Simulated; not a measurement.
## Li2HN: complex band structure

Aim: the decay constants that govern tunnelling through Li2HN.

Program: an electronic-structure code. Level of theory: PBE DFT, plane waves, PAW files, in the first sound run; inputs show where later runs differ. Results are calculated unless marked as measured.

### 1. The structure

The structure is orthorhombic, space group Imm2 (No. 44). The conventional cell has a = 3.546 Å, b = 5.415 Å, c = 3.455 Å, α = 90.00°, β = 90.00°, γ = 90.00°. Li has 1 H at 1.82 Å and 3 N at 2.11 to 2.14 Å nearest. H has 1 N at 1.03 Å and 2 Li at 1.82 Å nearest. Nearest to N lie 1 H at 1.03 Å and 6 Li at 2.11 to 2.14 Å. Farther neighbours and most contacts between anions are not listed.

### 2. The bulk crystal and its band edges

The energy window and the wavevectors of the next steps follow from the band edges, so these are searched first, off the mesh as well.

Contents of input.yaml:

```yaml
crystal:
  lattice:
    - [-1.773195, 2.707375, 1.727571]
    - [1.773195, -2.707375, 1.727571]
    - [1.773195, 2.707375, -1.727571]
  atoms:
    - { symbol: Li, position: [0.805913, 0.522038, 0.283875] }
    - { symbol: Li, position: [0.238163, 0.522038, 0.716125] }
    - { symbol: H, position: [0.237489, 0.237489, 0.0] }
    - { symbol: "N", position: [0.938435, 0.938435, 0.0] }
kpoints:
  mp_grid: { grid: [9, 9, 9] }
  band_path: { path: [VBM, CBM], npoints: 30 }
scf:
  occupations: { method: fixed }
hamiltonian:
  xc: pbe
output:
  eigenvalues: true
```

Launch:

```sh
dft run input.yaml --threads 2 --pin off --max-ram 4096MiB --backend cpu --events-out ev --progress --plain --runs-dir out
```

Numbers of over 12 decimals in the logs are rounded to 6 here.

Log:

```text
Engine: dft, x86_64-unknown-linux-gnu
Pseudopotentials: kind: paw
Pseudopotential: Li, paw, valence charge 3, recommended cutoff 420 eV (normal), Li.paw
Pseudopotential: H, paw, valence charge 1, recommended cutoff 420 eV (normal), H.paw
Pseudopotential: N, paw, valence charge 5, recommended cutoff 420 eV (normal), N.paw
Functional definition: PBE
  parameter kappa = 0.804
  parameter beta = 0.066725
  exchange = pbe_x(kappa = kappa, mu = beta*pi^2/3)
  correlation = pbe_c(beta = beta)
Crystal: 4 atoms, lattice volume = 33.174 Å³
Basis set: ecut = 420 eV, 637 PW (Γ)
Bands: 10, of which v1, the nominal top of the filled ones, is band 6 counted from 1 (5 counted from 0)
Symmetry: 4 space group operations
Space group: Imm2 (ITA 44), of the structure as read, at distance tolerance 3.2e-5 Å
k-points: 125 of 729 (time reversal used)
Non-local potential: Li, projectors of the file, l = 0: 3, l = 1: 2, l = 2: 1
Non-local potential: H, projectors of the file, l = 0: 2, l = 1: 1
Non-local potential: N, projectors of the file, l = 0: 2, l = 1: 2, l = 2: 1
PAW form: soft (Blöchl's): semilocal exchange-correlation on the pseudo side does not see the compensation charge
PAW one-centre angular grid: Li, 110 points (default); XC on 64 Gauss nodes
PAW one-centre angular grid: H, 110 points (default); XC on 64 Gauss nodes
PAW one-centre angular grid: N, 110 points (default); XC on 64 Gauss nodes
Initial density: superposition of atomic densities (neutral atoms: chi_scale 0, normalization atom), corrected by the library's trained network
Initial wavefunctions: pseudopotential atomic-orbital guess
Functional: x = pbe(κ = 0.804, μ = 0.219515), c = pbe(β = 0.066725)
SCF iter   1: F=—  HF=-810.983020 eV  |F-HF|=—  |Δ(HF+E_count)|=         —  Δρ=3.64e-3  dr2=2.84e-3  ethr=1.77e-3  ⟨swp⟩=3.8  Hψ=6438  notcnv=0  defer=219
preconditioner: auto → none  [insulator: Δε(μ)=2.913 eV  Ē_g=12.968 eV  n_scr=8 (ndim 8)  ℏωp=18.2 eV  f_vac=0.000  ε∞_Penn≈3.0]
SCF iter   2: F=—  HF=-810.982486 eV  |F-HF|=—  |Δ(HF+E_count)|=   5.34e-4  Δρ=1.63e-3  dr2=5.76e-4  ethr=2.37e-5  ⟨swp⟩=2.3  Hψ=2781  notcnv=0  defer=250
SCF iter   3: F=—  HF=-810.982480 eV  |F-HF|=—  |Δ(HF+E_count)|=   5.78e-6  Δρ=9.00e-4  dr2=1.90e-4  ethr=4.80e-6  ⟨swp⟩=2.1  Hψ=1955  notcnv=0  defer=249
SCF iter   4: F=—  HF=-810.982460 eV  |F-HF|=—  |Δ(HF+E_count)|=   2.00e-5  Δρ=1.50e-4  dr2=2.06e-6  ethr=1.58e-6  ⟨swp⟩=2.1  Hψ=1833  notcnv=0  defer=100
SCF iter   5: F=—  HF=-810.982463 eV  |F-HF|=—  |Δ(HF+E_count)|=   3.03e-6  Δρ=2.32e-5  dr2=6.66e-8  ethr=1.72e-8  ⟨swp⟩=2.4  Hψ=1799  notcnv=0
SCF iter   6: F=-810.982463 eV  HF=-810.982463 eV  |F-HF|=1.03e-9  |Δ(HF+E_count)|=   9.78e-8  Δρ=2.50e-6  dr2=1.04e-9  ethr=5.55e-10  ⟨swp⟩=2.0  Hψ=5146  notcnv=0
SCF 1 converged in 6 iterations: F = -810.982463 eV  dr2 = 1.04e-9
  greatest PAW one-centre occupation: 1.000 electrons in one spin orbital (limit 2), on the Li atom at site 1 (counted from 0), in its partial waves of l = 0
NSCF: frozen V_eff on 46 k-points
NSCF: frozen V_eff on 46 k-points
[...]
SCF converged after 6 iterations
Free energy (F): -810.982463 eV
Harris-Foulkes:  -810.982463 eV  (|F-HF|=1.03e-9)
Internal energy: -810.982463 eV  (E = F + TS)
E sigma→0 (E₀):  -810.982463 eV
Fermi energy:    2.867992 eV
--- Per-component energies (eV) ---
  E_band       = -184.234288
  E_kinetic    = 190.166075
  E_local      = -485.561669  (includes V_loc(G=0)·N_el)
  E_nonlocal   = -19.139820
  E_hartree    = 146.382423
  E_xc         = -92.015009
  E_vxc        = -117.543947  (∫ρ·V_xc dr)
  E_paw        = -169.705849  (= ΣΔE_a)
  E_vpaw       = -44.918603  (= ΣTr[D̂ρ^β])
  E_aug_tail   = -0.001212  (compensation charges beyond the density's cutoff)
  E_ewald      = -381.107403
  E_smearing   = -0.000000  (= −TS)
  E_closure    = 0.000000  (closes the sum)
  Σ components = -810.982463   (vs F -810.982463, Δ=0.00e0)
--- Band table (eV; the first three rows and the last of 125) ---
  k-point 0: bands = ["-41.5889", "-41.4355", "-11.2631", "-0.1217", "2.8412", "2.8680", "5.7554", "10.0294", "11.3171", "11.6507"]
  k-point 1: bands = ["-41.5842", "-41.4394", "-11.2375", "-0.1431", "2.4015", "2.7602", "6.0772", "10.1406", "11.2433", "11.9974"]
  k-point 2: bands = ["-41.5710", "-41.4505", "-11.1704", "-0.1941", "1.4976", "2.5489", "6.7118", "10.2934", "11.3359", "12.1432"]
  k-point 124: bands = ["-41.5310", "-41.4851", "-10.9771", "-0.7847", "0.8639", "1.3921", "5.9493", "11.4467", "13.1142", "13.5701"]
```

It took 5 s on 2 threads of Intel Xeon Platinum 8488C (Sapphire Rapids), shared host; peak memory 0.38 GiB.

In the SCF lines HF is the Harris–Foulkes energy and dr2 the Hartree energy of the density residual, in eV; the loop may stop once dr2 is under the threshold and the program's other checks hold. Hψ counts applications of the Hamiltonian.

This step gave:

```
free energy         : -810.9825 eV
Fermi energy        : 2.868 eV
gap on the k-mesh   : 2.869 eV
gap on path         : 2.801 eV, by band count; negative where bands overlap
direct gap on path  : 3.338 eV
edge places on path : 0, 2.638 1/A along the path
```

Electronic bands along the path, in eV, zero at the Fermi level (highest filled level under fixed occupations); v1 is the highest filled band, c1 the lowest empty one:

| point | v3 | v2 | v1 | c1 | c2 |
| --- | --- | --- | --- | --- | --- |
| VBM | -3.50 | -0.12 | 0.00 | 3.34 | 7.56 |
| halfway | -5.03 | -1.91 | -1.19 | 4.97 | 6.77 |
| CBM | -3.69 | -2.03 | -1.27 | 2.80 | 8.49 |

The electronic bands as a text plot (rows in eV, shown from -5.2 to 6.8 only; labels by their first letter):

```
    6.5 |                           ++
    6.0 |
    5.5 |                                      ++
    5.0 |                       +++++++++++++++  ++++
    4.5 |        +++++++++++++++                     ++
    4.0 |     +++                                      ++
    3.5 |+++++                                           +++
    3.0 |                                                   +++++
    2.5 |
    2.1 |
    1.6 |
    1.1 |
    0.6 |
    0.1 |*****
   -0.4 |   ***********
   -0.9 |        *************        *************
   -1.4 |              ***************             **************
   -1.9 |                     ***********************************
   -2.4 |
   -2.9 |
   -3.4 |*
   -3.9 | ******                                       **********
   -4.4 |       ***                          **********
   -4.9 |          **************************
         V                                                      C
```

The searched edges give 2.80 eV, under the 2.87 eV of the mesh, which misses an edge.

### 3. Complex bands

This step: PBE DFT, plane waves, PAW files; complex bands by layer matching along the plane's normal.

The same crystal is laid in a cell whose first two vectors span the (001) plane (indices of the standard conventional cell, whose axes can be ordered otherwise than in the bulk input). At fixed energy and wavevector in the plane the solver finds all kz, real and complex. A few wavevectors are listed, (0, 0) and (0.5, 0) in units of the plane's reciprocal vectors; the slowest state needn't be among them.

Contents of input.yaml:

```yaml
crystal:
  lattice:
    - [3.54639, 0.0, 0.0]
    - [0.0, 5.41475, 0.0]
    - [1.773195, 2.707375, 1.727571]
  atoms:
    - { symbol: Li, position: [0.477962, 0.194087, 0.044076] }
    - { symbol: Li, position: [0.477962, 0.761837, 0.044076] }
    - { symbol: H, position: [0.762511, 0.762511, 0.474978] }
    - { symbol: "N", position: [0.061565, 0.061565, 0.87687] }
kpoints:
  mp_grid: { grid: [13, 13, 13] }
scf:
  occupations: { method: fixed }
hamiltonian:
  xc: pbe
output:
  eigenvalues: true
  transmission:
    leads: [[0, 0]]
    kpoints: [[0.0, 0.0], [0.5, 0.0]]
    e_range: [-1.0, 3.8]
    de: 0.1
```

Log:

```text
Error: lattice basis is severely non-reduced: shortest translation is 3.4551 Å, but the {-1,0,1}³ search on the as-given basis sees 3.5464 Å — symmetry detection works on the as-given basis, and so does FFT-grid sizing under basis.fft_grid_basis: typed, and both would misbehave. In the place of this lattice type its Niggli-reduced vectors on the same Cartesian axes, the atoms on those, and anew each key that counts a [...]
```

Run time: 0.02 s. Hardware: 2 threads; peak memory 0.04 GiB.

The program refused the input before any cycle.

The program's message: “Error: lattice basis is severely non-reduced: shortest translation is 3.4551 Å, but the {-1,0,1}³ search on the as-given basis sees 3.5464 Å — symmetry detection works on the as-given basis, and so do …”

### 4. Decay over the two-dimensional zone

The listed points could miss the slowest state, so one energy near mid-gap is solved on a mesh of 26×22.

Changes to input.yaml since step 3:

```diff
@@ -18,6 +18,2 @@
   eigenvalues: true
-  transmission:
-    leads: [[0, 0]]
-    kpoints: [[0.0, 0.0], [0.5, 0.0]]
-    e_range: [-1.0, 3.8]
-    de: 0.1
+  transmission: { leads: [[0, 0]], kmesh: [26, 22], e_range: [1.4, 1.41], de: 0.05 }
```

Log:

```text
Error: lattice basis is severely non-reduced: shortest translation is 3.4551 Å, but the {-1,0,1}³ search on the as-given basis sees 3.5464 Å — symmetry detection works on the as-given basis, and so does FFT-grid sizing under basis.fft_grid_basis: typed, and both would misbehave. In the place of this lattice type its Niggli-reduced vectors on the same Cartesian axes, the atoms on those, and anew each key that counts a [...]
```

The job ended after 0.02 s (2 threads; peak memory 0.05 GiB).

The input was rejected at the start.

The program's message: “Error: lattice basis is severely non-reduced: shortest translation is 3.4551 Å, but the {-1,0,1}³ search on the as-given basis sees 3.5464 Å — symmetry detection works on the as-given basis, and so do …”

### 5. Decaying states in the gap

The same for the (010) plane, at (0, 0), (-0.1354, 0) and (0.5, 0), to see how the decay depends on direction.

Contents of input.yaml:

```yaml
crystal:
  lattice:
    - [3.455142, 0.0, 0.0]
    - [0.0, 3.54639, 0.0]
    - [1.727571, 1.773195, 2.707375]
  atoms:
    - { symbol: Li, position: [0.194087, 0.716125, 0.56775] }
    - { symbol: Li, position: [0.761837, 0.283875, 0.43225] }
    - { symbol: H, position: [0.762511, 0.0, 0.0] }
    - { symbol: "N", position: [0.061565, 0.0, 0.0] }
kpoints:
  mp_grid: { grid: [8, 8, 8] }
scf:
  occupations: { method: fixed }
hamiltonian:
  xc: pbe
output:
  eigenvalues: true
  transmission:
    leads: [[0, 0]]
    kpoints: [[0.0, 0.0], [-0.1354, 0.0], [0.5, 0.0]]
    e_range: [-1.0, 3.8]
    de: 0.12
```

Log:

```text
[...]
Crystal: 4 atoms, lattice volume = 33.174 Å³
Basis set: ecut = 420 eV, 637 PW (Γ)
Bands: 10, of which v1, the nominal top of the filled ones, is band 6 counted from 1 (5 counted from 0)
Symmetry: 4 space group operations
[...]
k-points: 95 of 512 (time reversal used)
[...]
SCF iter   1: F=—  HF=-810.982939 eV  |F-HF|=—  |Δ(HF+E_count)|=         —  Δρ=3.64e-3  dr2=2.84e-3  ethr=1.77e-3  ⟨swp⟩=3.8  Hψ=4895  notcnv=0  defer=169
[...]
SCF iter   6: F=-810.982377 eV  HF=-810.982377 eV  |F-HF|=1.06e-9  |Δ(HF+E_count)|=   9.71e-8  Δρ=2.55e-6  dr2=1.08e-9  ethr=5.37e-10  ⟨swp⟩=2.0  Hψ=3861  notcnv=0
SCF 1 converged in 6 iterations: F = -810.982377 eV  dr2 = 1.08e-9
[...]
transmission: 4 of 12 steps passed
transmission: 8 of 12 steps passed
transmission: 12 of 12 steps passed
SCF converged after 6 iterations
Free energy (F): -810.982377 eV
[...]
Internal energy: -810.982377 eV  (E = F + TS)
E sigma→0 (E₀):  -810.982377 eV
Fermi energy:    2.868046 eV
[...]
--- Band table (eV; the first three rows and the last of 95) ---
[...]
--- Transmission ---
  basis      : 105 plane waves across, 4 finite elements along
  points     : 3, as listed
  energies   : 41 from -1.000000 to 3.800000 eV about the Fermi level, 0.120000 eV apart; the leads are filled to 1.402017 eV, and channels, transmission and decay are at 1.400000 eV
  crystal 0  : Li2H1N1, at the sites [0, 0], period 2.7074 Å: whole cells are its period
    offset         : up to 0.0000 Å between an atom of the period and one for which it stands
    channels       : 0.000000e0 a spin
    conductance    : none, the energies end too early or step too widely for 300 K: set another output.transmission.e_range or a lower de, or, where they end at an eighth of basis.ecutwfc, a higher one
    slowest decay  : 0.2952 /Å at (0.0000, 0.0000)
```

The job ended after 7.6 s (2 threads; peak memory 0.37 GiB; 9.4 s of CPU time).

Numbers from this step:

```
free energy                                               : -810.9824 eV
gap on the k-mesh                                         : 2.804 eV
level to which the leads are filled                       : 1.402 eV from the Fermi level
decay constant at the filling level, zone centre          : 0.2952 Å⁻¹
decay constant at the filling level, slowest listed point : 0.2952 Å⁻¹
```

K parallel (0, 0); values up to 1.5 1/Å, a degenerate pair printed once or twice; energies at which all values exceed this have no row. Im kz of the slowest decaying states against energy, zero at the highest filled level on the SCF mesh:

| energy (eV) | decay 1 (Å⁻¹) | decay 2 (Å⁻¹) | decay 3 (Å⁻¹) | decay 4 (Å⁻¹) |
| --- | --- | --- | --- | --- |
| -1.00 | 0.788 | 0.828 | 1.40 | - |
| -0.76 | 0.770 | 0.852 | 1.38 | - |
| -0.52 | 0.751 | 0.872 | 1.36 | - |
| -0.28 | 0.730 | 0.890 | 1.34 | - |
| -0.04 | 0.707 | 0.906 | 1.32 | - |
| 0.20 | 0.166 | 0.253 | 0.683 | 0.919 |
| 0.44 | 0.224 | 0.359 | 0.658 | 0.932 |
| 0.68 | 0.258 | 0.428 | 0.630 | 0.943 |
| 0.92 | 0.280 | 0.480 | 0.600 | 0.953 |
| 1.16 | 0.291 | 0.520 | 0.567 | 0.962 |
| 1.40 | 0.295 | 0.531 | 0.552 | 0.972 |
| 1.64 | 0.292 | 0.490 | 0.577 | 0.981 |
| 1.88 | 0.281 | 0.443 | 0.598 | 0.993 |
| 2.12 | 0.261 | 0.388 | 0.615 | 1.01 |
| 2.36 | 0.231 | 0.319 | 0.628 | 1.04 |
| 2.60 | 0.181 | 0.221 | 0.639 | 1.03 |
| 2.84 | 0.0783 | 0.647 | 1.01 | 1.44 |
| 3.08 | 0.653 | 1.000 | 1.42 | - |
| 3.32 | 0.657 | 0.985 | 1.39 | - |
| 3.56 | 0.659 | 0.969 | 1.37 | - |
| 3.80 | 0.161 | 0.659 | 0.952 | 1.34 |

K parallel (-0.1354, 0); values up to 1.5 1/Å, a degenerate pair printed once or twice; energies at which all values exceed this have no row. Table of Im kz of the slowest decaying states by energy, zero at the highest filled level on the SCF mesh:

| energy (eV) | decay 1 (Å⁻¹) | decay 2 (Å⁻¹) | decay 3 (Å⁻¹) | decay 4 (Å⁻¹) |
| --- | --- | --- | --- | --- |
| -1.00 | 0.821 | 0.930 | 1.39 | - |
| -0.76 | 0.841 | 0.906 | 1.37 | - |
| -0.52 | 0.860 | 0.881 | 1.35 | - |
| -0.28 | 0.855 | 0.877 | 1.33 | - |
| -0.04 | 0.122 | 0.829 | 0.894 | 1.31 |
| 0.20 | 0.227 | 0.265 | 0.803 | 0.911 |
| 0.44 | 0.283 | 0.377 | 0.776 | 0.926 |
| 0.68 | 0.318 | 0.451 | 0.748 | 0.942 |
| 0.92 | 0.340 | 0.506 | 0.718 | 0.958 |
| 1.16 | 0.353 | 0.548 | 0.687 | 0.974 |
| 1.40 | 0.359 | 0.582 | 0.655 | 0.993 |
| 1.64 | 0.358 | 0.610 | 0.620 | 1.02 |
| 1.88 | 0.351 | 0.582 | 0.633 | 1.06 |
| 2.12 | 0.338 | 0.541 | 0.652 | 1.06 |
| 2.36 | 0.318 | 0.495 | 0.667 | 1.05 |
| 2.60 | 0.289 | 0.443 | 0.680 | 1.04 |
| 2.84 | 0.249 | 0.380 | 0.690 | 1.03 |
| 3.08 | 0.188 | 0.300 | 0.698 | 1.02 |
| 3.32 | 0.054 | 0.176 | 0.704 | 1.01 |
| 3.56 | 0.709 | 0.993 | 1.39 | 1.40 |
| 3.80 | 0.711 | 0.979 | 1.37 | 1.37 |

K parallel (0.5, 0); values up to 1.5 1/Å, a degenerate pair printed once or twice; energies at which all values exceed this have no row. Table of Im kz of the slowest decaying states by energy, zero at the highest filled level on the SCF mesh:

| energy (eV) | decay 1 (Å⁻¹) | decay 2 (Å⁻¹) | decay 3 (Å⁻¹) | decay 4 (Å⁻¹) |
| --- | --- | --- | --- | --- |
| -1.00 | 0.952 | 1.46 | - | - |
| -0.64 | 0.383 | 0.788 | 1.44 | - |
| -0.28 | 0.347 | 0.509 | 1.41 | - |
| -0.04 | 0.561 | 0.714 | 1.40 | - |
| 0.08 | 0.583 | 0.771 | 1.39 | - |
| 0.32 | 0.620 | 0.841 | 1.37 | - |
| 0.68 | 0.666 | 0.896 | 1.34 | - |
| 1.04 | 0.704 | 0.925 | 1.30 | - |
| 1.40 | 0.739 | 0.939 | 1.27 | - |
| 1.76 | 0.772 | 0.945 | 1.22 | - |
| 2.12 | 0.808 | 0.944 | 1.17 | - |
| 2.48 | 0.850 | 0.938 | 1.10 | - |
| 2.72 | 0.884 | 0.932 | 1.05 | - |
| 3.08 | 0.920 | 0.945 | 0.958 | 1.49 |
| 3.44 | 0.849 | 0.905 | 1.01 | 1.45 |
| 3.80 | 0.738 | 0.888 | 1.07 | 1.41 |

At the listed wavevectors the last open channel is at -0.04 eV and the next at +2.84 eV on the grid. At +1.40 eV, the grid energy nearest the filling level (the middle of the gap on the SCF mesh), the slowest state at the listed wavevectors decays with κ = 0.295 Å⁻¹, its amplitude falling by e over 3.4 Å. Through 1 nm of this crystal that state's transmission falls by exp(−2 × 0.295 Å⁻¹ × 10 Å) = 0.0027.

(Part 1 of 2 ends here.)

[Logs are printed without paths, hosts, clocks, repeated set-up lines and the standing remarks that a program may print on its own settings, such as how far it seeks lower states.]

[Hosts, paths, dates, database ids (printed as entryN), source tags and the programs' standing remarks are cut or masked in the printed files.]
